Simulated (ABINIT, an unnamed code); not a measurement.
# Quasiparticle gap of AlBiO3 (R3c) in ABINIT, part 2 of 3

Wanted: ground state, empty states, screening and self-energy for AlBiO3 (R3c).

ABINIT 10.8.3; LDA and many-body steps on it, plane waves. Known limits of the many-body steps: not at the basis limit; no spin-orbit coupling; coarse k mesh.

So far. Step 2 (Ground state): The gap is indirect, with the least direct gap 0.15 eV higher.

### 3. Bands along the symmetry lines

Level of this step: DFT, LDA, plane waves, norm-conserving pseudopotentials (ABINIT).

The cheap functional maps the bands first; the places of the edges decide which points the dearer methods must see.

Input file run.abi:

```
acell 3*1.0 Angstrom
rprim 
  2.707567034593 1.563214556293 4.476274562592
  -2.707567034593 1.563214556293 4.476274562592
  0.000000000000 -3.126429112520 4.476274562616
ntypat 3
znucl 13 83 8
natom 10
typat 1 1 2 2 3 3 3 3 3 3
xred 
  0.278610000000 0.278610000000 0.278610000000
  0.778610000000 0.778610000000 0.778610000000
  0.005585000000 0.005585000000 0.005585000000
  0.505585000000 0.505585000000 0.505585000000
  0.549875000000 0.084381000000 0.985051000000
  0.049875000000 0.485051000000 0.584381000000
  0.985051000000 0.549875000000 0.084381000000
  0.485051000000 0.584381000000 0.049875000000
  0.584381000000 0.049875000000 0.485051000000
  0.084381000000 0.985051000000 0.549875000000
pp_dirpath "pseudos"
pseudos "Al.upf, Bi.upf, O.upf"
ecut 42
iscf -2
irdden 1
kptopt 0
nkpt 31
kpt 
  0.00000000 0.00000000 0.00000000
  0.12500000 0.12500000 0.12500000
  0.25000000 0.25000000 0.25000000
  0.37500000 0.37500000 0.37500000
  0.50000000 0.50000000 0.50000000
  0.56300731 0.43699269 0.50000000
  0.62601461 0.37398539 0.50000000
  0.68902192 0.31097808 0.50000000
  0.75202923 0.24797077 0.50000000
  0.50000000 -0.24797077 0.24797077
  0.50000000 -0.18597808 0.18597808
  0.50000000 -0.12398539 0.12398539
  0.50000000 -0.06199269 0.06199269
  0.50000000 0.00000000 0.00000000
  0.37500000 0.00000000 0.00000000
  0.25000000 0.00000000 0.00000000
  0.12500000 0.00000000 0.00000000
  0.00000000 0.00000000 0.00000000
  0.09349635 -0.09349635 0.00000000
  0.18699269 -0.18699269 0.00000000
  0.28048904 -0.28048904 0.00000000
  0.37398539 -0.37398539 -0.00000000
  0.62601461 0.00000000 0.37398539
  0.59451096 0.00000000 0.40548904
  0.56300730 0.00000000 0.43699269
  0.53150365 0.00000000 0.46849635
  0.50000000 0.00000000 0.50000000
  0.37500000 0.00000000 0.37500000
  0.25000000 0.00000000 0.25000000
  0.12500000 0.00000000 0.12500000
  0.00000000 0.00000000 0.00000000
istwfk *1
nband 51
nbdbuf 2
tolwfr 1e-08
nstep 40
prtwf 0
prtvol 0
indata_prefix "in"
outdata_prefix "out"
tmpdata_prefix "tmp"
```

Launch:

```
$ OMP_NUM_THREADS=1 mpirun -n 4 abinit run.abi > log
```

Numbers of over 12 decimals in the logs are rounded to 6 here.

Output:

```text
.Version 10.8.3 of ABINIT. v10.8.2 released Aug 2026.

 Symmetries : space group R3 c (#161); Bravais hR (rhombohedral)
[... echo of the input left out ...]
== DATASET  1 ==================================================================
-   mpi_nproc: 4, omp_nthreads: 1 (-1 if OMP is not activated)

--- !DatasetInfo
iteration_state: {dtset: 1, }
dimensions: {natom: 10, nkpt: 31, mband: 51, nsppol: 1, nspinor: 1, nspden: 1, mpw: 10005, }
cutoff_energies: {ecut:  42.0, pawecutdg:  -1.0, }
electrons: {nelect:   8.80000000E+01, charge:   0.00000000E+00, occopt:   1.00000000E+00, tsmear:   1.00000000E-02, }

 Real(R)+Recip(G) space primitive vectors, cartesian coordinates (Bohr,Bohr^-1):
 R(1)=  5.1165602  2.9540474  8.4589330  G(1)=  0.0977219  0.0564198  0.0394061
 R(2)= -5.1165602  2.9540474  8.4589330  G(2)= -0.0977219  0.0564198  0.0394061
 R(3)=  0.0000000 -5.9080948  8.4589330  G(3)=  0.0000000 -0.1128395  0.0394061
 Unit cell volume ucvol=  7.6711836E+02 bohr^3
 Angles (23,13,12)=  5.94571024E+01  5.94571024E+01  5.94571024E+01 degrees

 getcut: wavevector=  0.0000  0.0000  0.0000  ngfft=  64  64  64
         ecut(hartree)=     42.000   => boxcut(ratio)=   2.12632

--- Pseudopotential description ------------------------------------------------
- Al Generated using ONCVPSP code by D. R. Hamann
- 13.00000   3.00000  180309                  znucl, zion, pspdat
12 -1012 2 -1 1854                            pspcod,pspxc,lmax,lloc,mmax
     nproj     2     2     2
  pspatm : epsatm=    0.57439143
         --- l  ekb(1:nproj) -->
             0    5.725870    0.726131
             1    6.190420    0.914022
             2   -4.229503   -0.925599
 pspatm: atomic psp has been read  and splines computed

- Bi Generated using ONCVPSP code by D. R. Hamann
- 83.00000  23.00000  180309                  znucl, zion, pspdat
12 -1012 2 -1 1454                            pspcod,pspxc,lmax,lloc,mmax
     nproj     2     2     2
  pspatm : epsatm=   28.50282335
         --- l  ekb(1:nproj) -->
[...]
pspatm: atomic psp has been read  and splines computed

- O Generated using ONCVPSP code by D. R. Hamann
-  8.00000   6.00000  201201                  znucl, zion, pspdat
12 -1012 2 -1 926                             pspcod,pspxc,lmax,lloc,mmax
     nproj     2     2     1
  pspatm : epsatm=    6.24525921
         --- l  ekb(1:nproj) -->
[...]
2   -1.033686
 pspatm: atomic psp has been read  and splines computed

--------------------------------------------------------------------------------

================================================================================
 prteigrs : about to open file out_EIG
 Non-SCF case, kpt    1 (  0.00000  0.00000  0.00000), residuals and eigenvalues=
  8.62E-09  7.02E-09  2.99E-09  7.02E-09  4.68E-09  8.68E-09  3.75E-09  6.10E-09
[...]
2.3152E-01  2.3996E-01  2.4172E-01  2.4172E-01  2.5227E-01  2.7220E-01
  2.7220E-01  2.7774E-01  5.0758E-01  5.0758E-01  5.1661E-01  5.2175E-01
[...]
--- !ResultsGS
iteration_state: {dtset: 1, }
comment   : Summary of ground state results
lattice_vectors:
- [  5.1165602,   2.9540474,   8.4589330, ]
- [ -5.1165602,   2.9540474,   8.4589330, ]
- [  0.0000000,  -5.9080948,   8.4589330, ]
lattice_lengths: [  10.31790,   10.31790,   10.31790, ]
lattice_angles: [ 59.457,  59.457,  59.457, ] # degrees, (23, 13, 12)
lattice_volume:   7.6711836E+02
convergence: {deltae:  0.000E+00, res2:  0.000E+00, residm:  9.999E-09, diffor:  0.000E+00, }
etotal    :  -5.68557447E+02
entropy   :   0.00000000E+00
fermie    :   2.87561273E-01
cartesian_stress_tensor: null
pressure_GPa: null
xred      :
- [  2.7861E-01,   2.7861E-01,   2.7861E-01, Al]
- [  7.7861E-01,   7.7861E-01,   7.7861E-01, Al]
- [  5.5850E-03,   5.5850E-03,   5.5850E-03, Bi]
- [  5.0558E-01,   5.0558E-01,   5.0558E-01, Bi]
- [  5.4988E-01,   8.4381E-02,   9.8505E-01,  O]
- [  4.9875E-02,   4.8505E-01,   5.8438E-01,  O]
- [  9.8505E-01,   5.4988E-01,   8.4381E-02,  O]
- [  4.8505E-01,   5.8438E-01,   4.9875E-02,  O]
- [  5.8438E-01,   4.9875E-02,   4.8505E-01,  O]
- [  8.4381E-02,   9.8505E-01,   5.4988E-01,  O]
cartesian_forces: null
force_length_stats: {min: null, max: null, mean: null, }

 Integrated electronic density in atomic spheres:
 ------------------------------------------------
 Atom  Sphere_radius  Integrated_density
[...]
================================================================================

 ----iterations are completed or convergence reached----

 Mean square residual over all n,k,spin=   56.202E-10; max=  99.993E-10
 reduced coordinates (array xred) for   10 atoms
[...]
cartesian coordinates (angstrom) at end:
    1     -0.000000     1.839e-11     3.741405
    2      0.000000     5.139e-11    10.455816
    3      0.000000     3.7e-13     0.075000
[...]
9      1.447211    -0.524999     5.010325
   10     -2.438624    -0.047394     7.248463
 length scales=  1.889726125908  1.889726125908  1.889726125908 bohr
              =  1.000000000000  1.000000000000  1.000000000000 angstroms
 prteigrs : about to open file out_EIG
 Eigenvalues (hartree) for nkpt=  31  k points:
 kpt#   1, nband= 51, wtk=  1.00000, kpt=  0.0000  0.0000  0.0000 (reduced coord)
[...]
kpt#   2, nband= 51, wtk=  1.00000, kpt=  0.1250  0.1250  0.1250 (reduced coord)
[...]
kpt#   3, nband= 51, wtk=  1.00000, kpt=  0.2500  0.2500  0.2500 (reduced coord)
[...]
kpt#  30, nband= 51, wtk=  1.00000, kpt=  0.1250  0.0000  0.1250 (reduced coord)
[...]
0.52519    0.52614    0.53159
 kpt#  31, nband= 51, wtk=  1.00000, kpt=  0.0000  0.0000  0.0000 (reduced coord)
[...]
0.11429    0.22235    0.22235    0.23152    0.23152    0.23996    0.24172    0.24172
   0.25227    0.27220    0.27220    0.27774    0.50758    0.50758    0.51661    0.52175
   0.52742    0.52742    0.53149

== END DATASET(S) ==============================================================
================================================================================

 -outvars: echo values of variables after computation  --------
            nband          51
             nkpt          31
          spgroup         161
 [... the other variables as echoed above ...]

 Calculation completed.
```

This step gave:

| Property | Result |
| --- | --- |
| gap | 2.861 eV |
| k of the valence top | 0.25, 0, 0.25 |
| k of the conduction bottom | 0.5, 0, 0.5 |
| least direct gap | 2.979 eV |

The gap is 2.861 eV, +0.032 eV from the run before at this level.

The electronic bands at the labelled points (eV, zero at the top of the highest filled band):

| point | band 41 | band 42 | band 43 | band 44 | band 45 | band 46 | band 47 | band 48 |
| --- | --- | --- | --- | --- | --- | --- | --- | --- |
| Γ | -0.93 | -0.39 | -0.39 | -0.24 | 6.02 | 6.02 | 6.26 | 6.40 |
| halfway | -0.69 | -0.66 | -0.66 | -0.23 | 4.96 | 4.96 | 5.81 | 5.81 |
| T | -1.00 | -1.00 | -0.18 | -0.18 | 3.41 | 3.41 | 5.86 | 5.86 |
| halfway | -1.13 | -1.13 | -0.10 | -0.10 | 3.73 | 3.73 | 5.14 | 5.14 |
| H2 | -1.13 | -1.13 | -0.35 | -0.35 | 3.84 | 3.84 | 5.13 | 5.13 |
| jump to H0 | -1.13 | -1.13 | -0.35 | -0.35 | 3.84 | 3.84 | 5.13 | 5.13 |
| halfway | -0.96 | -0.96 | -0.50 | -0.50 | 3.78 | 3.78 | 5.18 | 5.18 |
| L | -0.96 | -0.96 | -0.47 | -0.47 | 3.61 | 3.61 | 5.56 | 5.56 |
| halfway | -1.00 | -0.55 | -0.54 | -0.07 | 4.76 | 5.01 | 5.89 | 6.00 |
| Γ | -0.93 | -0.39 | -0.39 | -0.24 | 6.02 | 6.02 | 6.26 | 6.40 |
| halfway | -1.08 | -0.69 | -0.58 | -0.09 | 4.47 | 4.91 | 5.40 | 5.79 |
| S0 | -1.11 | -0.74 | -0.59 | -0.37 | 3.35 | 4.33 | 4.90 | 5.18 |
| jump to S2 | -1.11 | -0.74 | -0.59 | -0.37 | 3.35 | 4.33 | 4.90 | 5.18 |
| halfway | -1.12 | -0.80 | -0.69 | -0.17 | 2.99 | 4.67 | 4.70 | 5.19 |
| F | -1.14 | -0.88 | -0.72 | -0.12 | 2.86 | 4.57 | 4.87 | 5.17 |
| halfway | -1.07 | -0.77 | -0.72 | 0.00 | 4.37 | 5.40 | 5.53 | 5.78 |
| Γ | -0.93 | -0.39 | -0.39 | -0.24 | 6.02 | 6.02 | 6.26 | 6.40 |

### 4. Empty states on the mesh, 2×2×2 mesh, 107 bands

The sums over transitions need many empty states on a uniform mesh; this step solves for them.

Input file run.abi:

```
acell 3*1.0 Angstrom
rprim 
  2.707567034593 1.563214556293 4.476274562592
  -2.707567034593 1.563214556293 4.476274562592
  0.000000000000 -3.126429112520 4.476274562616
ntypat 3
znucl 13 83 8
natom 10
typat 1 1 2 2 3 3 3 3 3 3
xred 
  0.278610000000 0.278610000000 0.278610000000
  0.778610000000 0.778610000000 0.778610000000
  0.005585000000 0.005585000000 0.005585000000
  0.505585000000 0.505585000000 0.505585000000
  0.549875000000 0.084381000000 0.985051000000
  0.049875000000 0.485051000000 0.584381000000
  0.985051000000 0.549875000000 0.084381000000
  0.485051000000 0.584381000000 0.049875000000
  0.584381000000 0.049875000000 0.485051000000
  0.084381000000 0.985051000000 0.549875000000
pp_dirpath "pseudos"
pseudos "Al.upf, Bi.upf, O.upf"
ecut 42
ngkpt 2 2 2
nshiftk 1
shiftk 0 0 0
kptopt 1
chksymbreak 0
iscf -2
irdden 1
istwfk *1
nband 107
nbdbuf 8
tolwfr 1e-09
nstep 60
prtvol 0
indata_prefix "in"
outdata_prefix "out"
tmpdata_prefix "tmp"
```

Output:

```text
.Version 10.8.3 of ABINIT. v10.8.2 released Aug 2026.

 Symmetries : space group R3 c (#161); Bravais hR (rhombohedral)
[... echo of the input left out ...]
== DATASET  1 ==================================================================
-   mpi_nproc: 4, omp_nthreads: 1 (-1 if OMP is not activated)

--- !DatasetInfo
iteration_state: {dtset: 1, }
dimensions: {natom: 10, nkpt: 4, mband: 107, nsppol: 1, nspinor: 1, nspden: 1, mpw: 9984, }
cutoff_energies: {ecut:  42.0, pawecutdg:  -1.0, }
electrons: {nelect:   8.80000000E+01, charge:   0.00000000E+00, occopt:   1.00000000E+00, tsmear:   1.00000000E-02, }

 Real(R)+Recip(G) space primitive vectors, cartesian coordinates (Bohr,Bohr^-1):
 R(1)=  5.1165602  2.9540474  8.4589330  G(1)=  0.0977219  0.0564198  0.0394061
 R(2)= -5.1165602  2.9540474  8.4589330  G(2)= -0.0977219  0.0564198  0.0394061
 R(3)=  0.0000000 -5.9080948  8.4589330  G(3)=  0.0000000 -0.1128395  0.0394061
 Unit cell volume ucvol=  7.6711836E+02 bohr^3
 Angles (23,13,12)=  5.94571024E+01  5.94571024E+01  5.94571024E+01 degrees

 getcut: wavevector=  0.0000  0.0000  0.0000  ngfft=  64  64  64
         ecut(hartree)=     42.000   => boxcut(ratio)=   2.12632

--- Pseudopotential description ------------------------------------------------
- Al Generated using ONCVPSP code by D. R. Hamann
- 13.00000   3.00000  180309                  znucl, zion, pspdat
12 -1012 2 -1 1854                            pspcod,pspxc,lmax,lloc,mmax
     nproj     2     2     2
  pspatm : epsatm=    0.57439143
         --- l  ekb(1:nproj) -->
             0    5.725870    0.726131
             1    6.190420    0.914022
             2   -4.229503   -0.925599
 pspatm: atomic psp has been read  and splines computed

- Bi Generated using ONCVPSP code by D. R. Hamann
- 83.00000  23.00000  180309                  znucl, zion, pspdat
12 -1012 2 -1 1454                            pspcod,pspxc,lmax,lloc,mmax
     nproj     2     2     2
  pspatm : epsatm=   28.50282335
         --- l  ekb(1:nproj) -->
[...]
pspatm: atomic psp has been read  and splines computed

- O Generated using ONCVPSP code by D. R. Hamann
-  8.00000   6.00000  201201                  znucl, zion, pspdat
12 -1012 2 -1 926                             pspcod,pspxc,lmax,lloc,mmax
     nproj     2     2     1
  pspatm : epsatm=    6.24525921
         --- l  ekb(1:nproj) -->
[...]
2   -1.033686
 pspatm: atomic psp has been read  and splines computed

--------------------------------------------------------------------------------

================================================================================
 prteigrs : about to open file out_EIG
 Non-SCF case, kpt    1 (  0.00000  0.00000  0.00000), residuals and eigenvalues=
  6.87E-10  7.04E-10  3.56E-10  9.22E-10  2.26E-10  7.55E-10  3.50E-10  2.76E-10
[...]
-5.3166E+00 -5.3166E+00 -3.0362E+00 -3.0362E+00 -3.0362E+00 -3.0362E+00
 -3.0355E+00 -3.0355E+00 -5.1582E-01 -5.1582E-01 -5.1409E-01 -5.1350E-01
 -5.1350E-01 -5.1058E-01 -5.1058E-01 -5.1034E-01 -5.0889E-01 -5.0889E-01
[...]
1.1984E+00  1.1984E+00  1.2340E+00  1.2340E+00  1.2601E+00  1.3251E+00
  1.3251E+00  1.3610E+00  1.3610E+00  1.3915E+00  1.4387E+00  1.4408E+00
  1.4408E+00  1.4785E+00  1.4788E+00  1.4839E+00  1.4956E+00
 prteigrs : prtvol=0 or 1, do not print more k-points.

--- !ResultsGS
iteration_state: {dtset: 1, }
comment   : Summary of ground state results
lattice_vectors:
- [  5.1165602,   2.9540474,   8.4589330, ]
- [ -5.1165602,   2.9540474,   8.4589330, ]
- [  0.0000000,  -5.9080948,   8.4589330, ]
lattice_lengths: [  10.31790,   10.31790,   10.31790, ]
lattice_angles: [ 59.457,  59.457,  59.457, ] # degrees, (23, 13, 12)
lattice_volume:   7.6711836E+02
convergence: {deltae:  0.000E+00, res2:  0.000E+00, residm:  9.997E-10, diffor:  0.000E+00, }
etotal    :  -5.68557447E+02
entropy   :   0.00000000E+00
fermie    :   2.87561273E-01
cartesian_stress_tensor: null
pressure_GPa: null
xred      :
- [  2.7861E-01,   2.7861E-01,   2.7861E-01, Al]
- [  7.7861E-01,   7.7861E-01,   7.7861E-01, Al]
- [  5.5850E-03,   5.5850E-03,   5.5850E-03, Bi]
- [  5.0558E-01,   5.0558E-01,   5.0558E-01, Bi]
- [  5.4988E-01,   8.4381E-02,   9.8505E-01,  O]
- [  4.9875E-02,   4.8505E-01,   5.8438E-01,  O]
- [  9.8505E-01,   5.4988E-01,   8.4381E-02,  O]
- [  4.8505E-01,   5.8438E-01,   4.9875E-02,  O]
- [  5.8438E-01,   4.9875E-02,   4.8505E-01,  O]
- [  8.4381E-02,   9.8505E-01,   5.4988E-01,  O]
cartesian_forces: null
force_length_stats: {min: null, max: null, mean: null, }

 Integrated electronic density in atomic spheres:
 ------------------------------------------------
 Atom  Sphere_radius  Integrated_density
[...]
================================================================================

 ----iterations are completed or convergence reached----

 Mean square residual over all n,k,spin=   53.957E-11; max=  99.971E-11
 reduced coordinates (array xred) for   10 atoms
[...]
0.084381000000      0.985051000000      0.549875000000

 cartesian coordinates (angstrom) at end:
    1     -0.000000     1.839e-11     3.741405
    2      0.000000     5.139e-11    10.455816
    3      0.000000     3.7e-13     0.075000
[...]
9      1.447211    -0.524999     5.010325
   10     -2.438624    -0.047394     7.248463
 length scales=  1.889726125908  1.889726125908  1.889726125908 bohr
              =  1.000000000000  1.000000000000  1.000000000000 angstroms
 prteigrs : about to open file out_EIG
 Eigenvalues (hartree) for nkpt=   4  k points:
 kpt#   1, nband=107, wtk=  0.12500, kpt=  0.0000  0.0000  0.0000 (reduced coord)
[...]
1.17775    1.18880    1.19845    1.19845    1.23399    1.23399    1.26011    1.32510
   1.32510    1.36095    1.36095    1.39148    1.43871    1.44075    1.44075    1.47851
   1.47877    1.48394    1.49562
 prteigrs : prtvol=0 or 1, do not print more k-points.

== END DATASET(S) ==============================================================
================================================================================

 -outvars: echo values of variables after computation  --------
            nband         107
             nkpt           4
          spgroup         161
 [... the other variables as echoed above ...]

 Calculation completed.
```

This step gave:

```
gap                                                           : 2.979 eV
k of the valence top                                          : 0.5, 0.5, 0
k of the conduction bottom                                    : 0.5, 0.5, 0
least direct gap                                              : 2.979 eV
k points computed                                             : 4
lowest point of the top converged band, above the valence top : 29.18 eV
```

On this mesh the gap is 2.979 eV. The earlier step found 2.829 eV, so this mesh misses an edge.

### 5. Screening, 2×2×2 mesh, 99 bands, screening to 98 eV

The RPA dielectric matrix is built and inverted for each q.

This step: RPA screening on LDA, plane waves, norm-conserving pseudopotentials.

run.abi, as its differences from that of step 4:

```diff
@@ -28,10 +28,11 @@
 chksymbreak 0
-iscf -2
-irdden 1
 istwfk *1
-nband 107
-nbdbuf 8
-tolwfr 1e-09
-nstep 60
-prtvol 0
+occopt 1
+irdwfk 1
+optdriver 3
+nband 99
+ecuteps 3.6
+inclvkb 2
+awtr 1
+symchi 1
 indata_prefix "in"
```

Output:

```text
.Version 10.8.3 of ABINIT. v10.8.2 released Aug 2026.

 Symmetries : space group R3 c (#161); Bravais hR (rhombohedral)
[... echo of the input left out ...]
== DATASET  1 ==================================================================
-   mpi_nproc: 4, omp_nthreads: 1 (-1 if OMP is not activated)

--- !DatasetInfo
iteration_state: {dtset: 1, }
dimensions: {natom: 10, nkpt: 4, mband: 99, nsppol: 1, nspinor: 1, nspden: 1, mpw: 9984, }
cutoff_energies: {ecut:  42.0, pawecutdg:  -1.0, }
electrons: {nelect:   8.80000000E+01, charge:   0.00000000E+00, occopt:   1.00000000E+00, tsmear:   1.00000000E-02, }

 SCREENING: Calculation of the susceptibility and dielectric matrices

 Based on a program developped by R.W. Godby, V. Olevano, G. Onida, and L. Reining.
 Incorporated in ABINIT by V. Olevano, G.-M. Rignanese, and M. Torrent.
.Using double precision arithmetic ; gwpc =  8

[... cell and pseudopotentials left out ...]
--------------------------------------------------------------------------------

 ==== K-mesh for the wavefunctions ====
 Number of points in the irreducible wedge :     4
[... list of points left out ...]
 Together with  6 symmetry operations and time-reversal symmetry
 yields     8 points in the full Brillouin Zone.

 ==== Q-mesh for the screening function ====
 Number of points in the irreducible wedge :     4
[... list of points left out ...]
 Together with  6 symmetry operations and time-reversal symmetry
 yields     8 points in the full Brillouin Zone.

 setmesh: FFT mesh size selected  =    40x   40x   40
          total number of points  =        64000

 vcoul_init : cutoff-mode = AUXILIARY_FUNCTION
 q-points for optical limit:   1
     1)      0.000010    0.000020    0.000030

- screening: taking advantage of time-reversal symmetry
- Maximum band index for partially occupied states nbvw = 44
- Remaining bands to be divided among processors   nbcw = 55
- Number of bands treated by each node ~13

 Number of electrons calculated from density =   88.0000; Expected =   88.0000
 average of density, n =  0.114715
 r_s =    1.2767
 omega_plasma =   32.6712 [eV]

 calculating chi0 at frequencies [eV] :
  1    0.000000E+00    0.000000E+00
  2    0.000000E+00    3.267125E+01

--------------------------------------------------------------------------------
  q-point number  1        q = ( 0.000000, 0.000000, 0.000000) [r.l.u.]
--------------------------------------------------------------------------------
[... chi0 elements left out ...]
 For q-point:  0.000010 0.000020 0.000030
  dielectric constant =   7.6292
  dielectric constant without local fields =   8.3973

  Average fulfillment of the sum rule on Im[epsilon] for q-point    1 :     32.07  [%]
[... wings left out ...]
  q-point number  2        q = ( 0.500000, 0.000000, 0.000000) [r.l.u.]
--------------------------------------------------------------------------------
[... chi0 elements left out ...]
  Average fulfillment of the sum rule on Im[epsilon] for q-point    2 :     40.25  [%]

 [... 2 further q-points ...]
```

Numbers from this step:

| Property | Result |
| --- | --- |
| ε∞ with local fields, on this mesh, along the program's q direction | 7.629 |
| the same without local fields | 8.397 |
| plasma frequency | 32.67 eV |
| plane waves in the screening matrix | 259 |

Local fields lower ε∞ by 9 %. On a Γ-centred mesh this coarse the value itself is usually too large, while a short band sum pulls it down.

(Continued in part 3 of 3.)

[Paths, hosts, dates, memory and timing lines, banners, echoed tables and standing remarks are left out of the program output.]

[Logs are printed without paths, hosts, clocks, repeated set-up lines and the standing remarks that a program may print on its own settings, such as how far it seeks lower states.]

[Runs of the session that timed out or met a known fault of the program may be left out.]

[Hosts, paths, dates, database ids (printed as entryN), source tags and the programs' standing remarks are cut or masked in the printed files.]

[G0W0 gaps are taken among the corrected bands and points alone; a level outside them can change the order at an edge.]

[Where the unnamed code stands beside ABINIT at settings called matched, ABINIT's density can come from a denser mesh and the files from another edition; pairs whose starting gaps differed by over 0.03 eV were left out, so agreement reads better than it is.]
